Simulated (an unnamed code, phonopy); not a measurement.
## NbC (Niobocarbide): energy less the reference against volume, fitted and tested on a withheld row

System: NbC (Niobocarbide), 1 Nb and 1 C in the cell, space group Fm-3m. From the study “NbC (Niobocarbide, Fm-3m): a volume series of phonon spectra”.

Method: DFT LDA, scalar-relativistic, plane waves, PAW; PAW set soft_1 (unnamed code). Settings shared by all rows: cutoff 420 eV.

Results; the value marked ? is withheld:

```tsv
volume (Å³/atom)	energy less the reference (meV/atom)
10.519	10.72
10.682	2.61
10.844	0.00
11.007	2.46
11.17	9.63
11.387	?
```

Q: What energy less the reference should the row at volume = 11.387 Å³/atom hold? Fit a suitable law to the other rows.

**Law.** Energy against volume follows the Birch–Murnaghan form, which is a polynomial in the Eulerian strain: second order (which fixes B′ at 4), a parabola in t = (V/11.007)^(−2/3) − 1. In symbols, E = c0 + c1 t + c2 t², with energy less the reference in meV/atom.

**Fit.** Least squares on 5 rows gives c0 = 2.4535, c1 = -493.755 and c2 = 24858.6.

```tsv
volume (Å³/atom)	t	computed	fit	computed − fit
10.519	0.030694	10.72	10.718	0.002
10.682	0.020182	2.61	2.614	-0.004
10.844	0.009996	0.00	0.002	-0.002
11.007	0	2.46	2.454	0.006
11.17	-0.0097523	9.63	9.633	-0.003
```

The slope vanishes at t = 0.009931, so the minimum lies at V = 11.007 × (1 + t)^(−3/2) = 10.85 Å³/atom. There B = V d²E/dV² = (4/9)(1 + t)² (d²E/dt²) / V = 333 GPa.

**Prediction.** At volume = 11.387 Å³/atom, t = -0.022373, so the law predicts 25.944 meV/atom. The computed value is 25.89 meV/atom, 0.054 below the prediction. The row lies beyond the fitted rows, so this is an extrapolation. The miss is 14 times the rms residual of the fit, 0.004.

Measured cost of this study's runs, whether or not they are used above (unnamed code, LDA, NbC, 2 atoms, cutoff 420 eV), all on 8 threads of Arm Neoverse V1, shared host:

| run | k-mesh | q-mesh | runs | wall time |
| --- | --- | --- | --- | --- |
| SCF | 8×8×8 | – | 1 | 0.9 s |
| cell relaxation | 8×8×8 | – | 1 | 1.1 s |
| cell relaxation | 16×16×16 | – | 2 | 1.8 to 2.3 s each |
| DFPT phonons | 16×16×16 | 4×4×4 | 6 | 2.2 to 2.3 min each |
| SCF | 16×16×16 | – | 5 | 0.73 to 1.3 s each |

[Logs are printed without paths, hosts, clocks, repeated set-up lines and the standing remarks that a program may print on its own settings, such as how far it seeks lower states.]

[Hosts, paths, dates, database ids (printed as entryN), source tags and the programs' standing remarks are cut or masked in the printed files.]

[A step with changed settings may run another functional than the one named; its input shows which.]
